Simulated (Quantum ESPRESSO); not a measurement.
# Bands by layer and vacuum level of monolayer SnO, strain -1 %, part 5 of 5

Aim: the bands that angle-resolved photoemission would see on monolayer SnO, strain -1 %, and the vacuum level. Spin–orbit coupling is left out of the bands unless a step names it.

Quantum ESPRESSO 7.5; DFT, PBEsol, plane waves, ultrasoft GBRV pseudopotentials, scalar-relativistic.

So far, gap on the k-mesh (eV): step 2 (relaxation) 2.56; step 3 (self-consistent run) 2.58.

## (6) Bands by layer (continued)

A(k,E), total over k along the path and E. Zero: valence-band maximum.

Ten even steps from '_' (0.04 eV⁻¹) to '@' (3.68 eV⁻¹), each cell a mean:
```
==----####**++++==--++**++----..::----..__::::::++@@@@++++++
--======********##@@@@%%++**==--------::..::==++==**********
__..----::--++++========##++----------==++==--++**::..--++++
____..==++--..____..::##++==--..________..::--++==++==--....
__..--++**++::....--++::::------..______..::::..__--**==::..
++++==..__::==++++==..____..::--======++==::__..::::..--++++
::..__________....______________..::::::::--::::..______....
____________________________________________________________
____________________________________________________________
____________________________________________________________
____........................____............::::::::::......
==--::::::::--========++++++++++++******==::..........::--==
----::::::----::::::......::--++========++--....____..::--::
____..::........______..::--....----======****==------::....
____..::--------====----::....::..______....====------------
..----====--------------::::::________________::::::--------
**==--..____......____..--==--::......________::++--........
**++--....::------::..::..__..::::------------::..====------
::--==++##++------++==..______::--------------..::----------
____::==----======--====::::::..____________..====------====
..::::______________..--::..________________..::..__________
++::____________________::..______________....______________
```
Columns: k along the path (Å⁻¹) from 0 to 3.22 (not evenly spaced); rows upwards: E (eV) from -6.57 to 6.34.

A(k,E), top over k along the path and E. Zero: valence-band maximum.

Values in eV⁻¹, 12 rows by 16 columns, each cell a mean:
```
0.37 0.35 0.69 0.61 0.66 0.70 0.61 0.52 0.39 0.58 0.28 0.27 0.45 0.83 0.68 0.60
0.08 0.29 0.32 0.38 0.32 0.43 0.76 0.58 0.43 0.43 0.54 0.56 0.71 0.49 0.29 0.36
0.23 0.52 0.50 0.24 0.19 0.33 0.30 0.46 0.40 0.25 0.23 0.36 0.22 0.37 0.44 0.18
0.43 0.13 0.05 0.14 0.18 0.05 0.04 0.09 0.30 0.45 0.48 0.34 0.30 0.15 0.07 0.19
0.04 0.03 0.02 0.02 0.03 0.02 0.02 0.03 0.04 0.04 0.05 0.06 0.05 0.03 0.02 0.03
0.07 0.11 0.12 0.10 0.09 0.10 0.08 0.05 0.05 0.07 0.08 0.14 0.20 0.18 0.13 0.10
0.46 0.26 0.20 0.20 0.19 0.19 0.22 0.34 0.52 0.48 0.45 0.29 0.14 0.12 0.17 0.20
0.07 0.16 0.10 0.06 0.06 0.10 0.25 0.24 0.11 0.15 0.17 0.24 0.27 0.21 0.10 0.06
0.07 0.14 0.18 0.11 0.10 0.21 0.14 0.10 0.04 0.03 0.03 0.03 0.07 0.10 0.09 0.08
0.19 0.09 0.11 0.26 0.27 0.10 0.06 0.07 0.13 0.16 0.18 0.17 0.12 0.15 0.26 0.29
0.06 0.18 0.20 0.11 0.10 0.18 0.11 0.12 0.12 0.08 0.07 0.10 0.19 0.19 0.11 0.10
0.22 0.06 0.02 0.01 0.01 0.02 0.10 0.03 0.01 0.01 0.01 0.05 0.07 0.03 0.02 0.01
```
Columns: k along the path (Å⁻¹) from 0 to 3.22 (not evenly spaced); rows upwards: E (eV) from -6.57 to 6.34.

A(k,E), middle over k along the path and E. Zero: valence-band maximum.

Values in eV⁻¹, 12 rows by 16 columns, each cell a mean:
```
0.60 0.36 0.33 0.20 0.21 0.28 0.35 0.35 0.14 0.15 0.09 0.24 0.33 0.39 0.26 0.19
0.10 0.39 0.24 0.15 0.13 0.21 0.56 0.27 0.16 0.17 0.20 0.22 0.41 0.43 0.15 0.14
0.11 0.26 0.60 0.52 0.43 0.62 0.18 0.15 0.16 0.10 0.08 0.12 0.09 0.30 0.65 0.42
0.19 0.07 0.06 0.28 0.37 0.09 0.03 0.04 0.09 0.15 0.17 0.12 0.10 0.07 0.11 0.38
0.03 0.03 0.03 0.05 0.05 0.04 0.04 0.03 0.04 0.04 0.04 0.04 0.03 0.03 0.04 0.05
0.06 0.11 0.14 0.15 0.15 0.16 0.16 0.16 0.18 0.21 0.14 0.12 0.17 0.18 0.15 0.15
0.40 0.31 0.50 0.79 0.84 0.83 0.84 0.87 0.91 0.89 0.92 0.46 0.17 0.17 0.40 0.81
0.12 0.38 0.50 0.48 0.48 0.31 0.28 0.26 0.65 0.75 0.79 1.24 1.01 0.86 0.77 0.53
0.79 0.86 0.81 0.81 0.80 0.67 0.58 0.78 0.24 0.12 0.11 0.15 0.67 0.72 0.84 0.84
1.38 0.82 0.42 0.37 0.37 0.54 0.60 0.32 0.42 0.51 0.54 0.51 0.46 0.85 0.52 0.32
0.27 0.87 1.22 1.14 1.12 1.06 0.55 0.37 0.32 0.24 0.22 0.28 0.61 0.69 0.98 1.14
0.66 0.21 0.09 0.11 0.12 0.16 0.49 0.12 0.03 0.02 0.02 0.28 0.30 0.11 0.10 0.11
```
Columns: k along the path (Å⁻¹) from 0 to 3.22 (not evenly spaced); rows upwards: E (eV) from -6.57 to 6.34.

Peaks of A(k,E) at the labelled points: for each region the eleven nearest the zero at most, each over 6 % of that point's highest, and the highest may be left out; weight and spread sum the levels within three half widths or 0.3 eV, so near peaks share levels. Peaks of the spectral function, the first 40 of 97 rows:

```
point  weight on  E (eV)  A (1/eV)  weight near the peak  rms spread of levels (eV)
    S      total   -6.29     3.227                     2                      0.004
    S      total   -4.05     3.455                     2                      0.001
    S      total   -3.33     3.445                     2                      0.004
    S      total   -0.65     3.229                     2                      0.004
    S      total    2.97     3.216                     2                      0.005
    S      total    5.87     3.277                     2                      0.004
    S        top   -6.29     0.553                 0.344                      0.004
    S        top   -4.05     0.391                 0.233                      0.001
    S        top   -3.35     0.177                 0.088                      0.004
    S        top   -0.65     1.089                  0.68                      0.002
    S        top    2.97     1.248                 0.778                      0.002
    S        top    5.85     0.781                 0.469                      0.003
    S     middle   -6.29     1.615                 0.998                      0.004
    S     middle   -4.05     2.072                 1.174                      0.001
    S     middle   -3.33     2.727                 1.623                      0.004
    S     middle   -0.65     0.889                 0.543                      0.004
    S     middle    2.97     0.537                 0.329                      0.005
    S     middle    5.87     1.373                 0.855                      0.004
    Γ      total   -5.07     2.145                     2                       0.16
    Γ      total   -4.81     2.177                     2                       0.16
    Γ      total   -3.89     1.785                     1                          0
    Γ      total   -2.63     1.968                     2                      0.221
    Γ      total   -2.21     1.962                     2                      0.221
    Γ      total   -0.73     1.873                     2                      0.261
    Γ      total   -0.23     1.857                     2                      0.261
    Γ      total    2.97     2.191                     2                       0.15
    Γ      total    3.19     2.199                     2                       0.15
    Γ      total    5.33     3.924                     3                      0.133
    Γ      total    6.03     2.314                     2                      0.178
    Γ        top   -4.79      0.14                 0.101                      0.159
    Γ        top   -3.89     0.628                 0.388                          0
    Γ        top   -2.21     0.131                 0.095                      0.203
    Γ        top   -0.23     0.505                 0.329                      0.123
    Γ        top    2.95     0.477                 0.399                      0.147
    Γ        top    5.33     1.086                 0.701                      0.092
    Γ        top    6.03     0.772                 0.605                      0.172
    Γ     middle   -5.07     1.672                 1.581                       0.16
    Γ     middle   -4.81     1.661                 1.581                       0.16
    Γ     middle   -3.91     0.417                 0.168                          0
    Γ     middle   -2.63     1.585                 1.479                      0.218
```

States with weight above 0.08 nearest the zero at S of the zone, within the window kept, -6.8 to 6.4 eV (levels that the program groups as degenerate share a row):

```
E (eV)  weight, total  weight, top  weight, middle
 -4.05           1.00         0.13            0.59
 -4.05           1.00         0.10            0.59
 -3.34           1.00         0.04            0.81
 -3.33           1.00         0.05            0.81
 -0.66           1.00         0.62            0.27
 -0.65           1.00         0.06            0.27
  2.97           1.00         0.75            0.16
  2.98           1.00         0.03            0.17
  5.85           1.00         0.40            0.42
  5.86           1.00         0.07            0.43
```

States with weight above 0.08 nearest the zero at Γ of the zone, within the window kept, -6.8 to 6.4 eV (levels that the program groups as degenerate share a row):

```
E (eV)  weight, total  weight, top  weight, middle
 -5.11           1.00         0.05            0.80
 -4.79           1.00         0.05            0.78
 -3.90           1.00         0.39            0.17
 -2.64           1.00         0.03            0.86
 -2.20           1.00         0.07            0.62
 -0.75           1.00         0.02            0.89
 -0.22           1.00         0.31            0.29
  2.93           1.00         0.24            0.42
  3.23           1.00         0.16            0.53
  5.05           1.00         0.09            0.04
```

States with weight above 0.08 nearest the zero at N of the zone, within the window kept, -6.8 to 6.4 eV (levels that the program groups as degenerate share a row):

```
E (eV)  weight, total  weight, top  weight, middle
 -4.50           1.00         0.15            0.45
 -3.83           1.00         0.14            0.47
 -1.60           1.00         0.01            0.92
 -1.14           1.00         0.39            0.18
 -0.48           1.00         0.39            0.17
 -0.32           1.00         0.01            0.93
  2.85           1.00         0.42            0.10
  3.12           1.00         0.38            0.16
  4.95           1.00         0.40            0.16
  5.40           1.00         0.39            0.16
```

States with weight above 0.08 nearest the zero at P of the zone, within the window kept, -6.8 to 6.4 eV (levels that the program groups as degenerate share a row):

```
E (eV)  weight, total  weight, top  weight, middle
 -4.50           1.00         0.15            0.45
 -3.83           1.00         0.14            0.47
 -1.60           1.00         0.01            0.92
 -1.14           1.00         0.39            0.18
 -0.48           1.00         0.39            0.17
 -0.32           1.00         0.01            0.93
  2.85           1.00         0.42            0.10
  3.12           1.00         0.38            0.16
  4.95           1.00         0.40            0.16
  5.40           1.00         0.39            0.16
```

## (7) Summary of results

```
ionisation potential          : 5.40 eV
electron affinity (Kohn–Sham) : 2.91 eV
```

What this shows: The valence top of monolayer SnO, strain -1 % lies 5.40 eV below the vacuum and the lowest empty level 2.91 eV. The gap on the path is indirect, between two points on the line from P to Γ. At 21.2 eV the valence spectrum has its highest listed peaks within 10.8 eV at 0.6 eV (O 2p), 2.4 eV (O 2p), 4.1 eV (O 2p), 4.6 eV (O 2p) and 7.1 eV (O 2p). At 1486.7 eV the valence spectrum has its highest listed peaks within 13 eV at 0.3 eV (Sn 5s), 2.3 eV (mixed, O 2p leading), 4.7 eV (mixed, Sn 5p leading) and 7.1 eV (Sn 5s), and the deeper Sn 4d line at 20.2 eV is higher still (without the spin–orbit splitting that a measurement shows). The shell named is the one with most of the intensity, cross sections included, not always the one with most states there. In the main run, from 1486.7 eV towards hard X-rays the Sn 5s share grows by 17 points, as its cross section falls more slowly with photon energy than those of the shells it gains on. The strain counts from the parent's lattice, not from this functional's own. Where the k-mesh misses a band edge that the path finds, ionisation potential and affinity are moved to the path's edges (step: bands potential). Semilocal functionals put filled localised shells such as Sn 4d too near the top of the filled states. Spin–orbit coupling is left out, which matters for the heavy atoms here. The affinity uses the Kohn–Sham gap, which is too small, so the true affinity is lower and the true ionisation potential usually higher.

Measured cost of this study's runs, whether or not they are used above (SnO, 4 atoms, cutoff 544.2 eV), on shared hosts:

| program | run | level | k-mesh | hardware | wall time |
| --- | --- | --- | --- | --- | --- |
| Quantum ESPRESSO's pw.x | relaxation of atoms | PBEsol+D3(BJ) | 6×6×1 | 4 MPI ranks of Arm Neoverse V2 | 5.4 min |
| Quantum ESPRESSO's pw.x | SCF | PBEsol | 8×8×1 | 4 MPI ranks of Arm Neoverse V2 | 58 s |
| Quantum ESPRESSO's pp.x and average.x | post-processing | PBEsol | 8×8×1 | 1 thread of Arm Neoverse V2 | 1.8 s |
| Quantum ESPRESSO's projwfc.x | projections | PBEsol | 8×8×1 | 4 MPI ranks of Arm Neoverse V2 | 1.2 s |
| Quantum ESPRESSO's pw.x | bands at fixed density | PBEsol | – | 4 MPI ranks of Arm Neoverse V2 | 36 s |

Each time is that of one step. Some steps read the files of earlier runs, which need not all be listed here.

[Logs are printed without paths, hosts, clocks, repeated set-up lines and the standing remarks that a program may print on its own settings, such as how far it seeks lower states.]

[Hosts, paths, dates, database ids (printed as entryN), source tags and the programs' standing remarks are cut or masked in the printed files.]

[Maps of the electrostatic potential energy from the unnamed code leave out the sawtooth potential of an applied field or a dipole correction, so their vacuum need not be flat; work functions include it.]
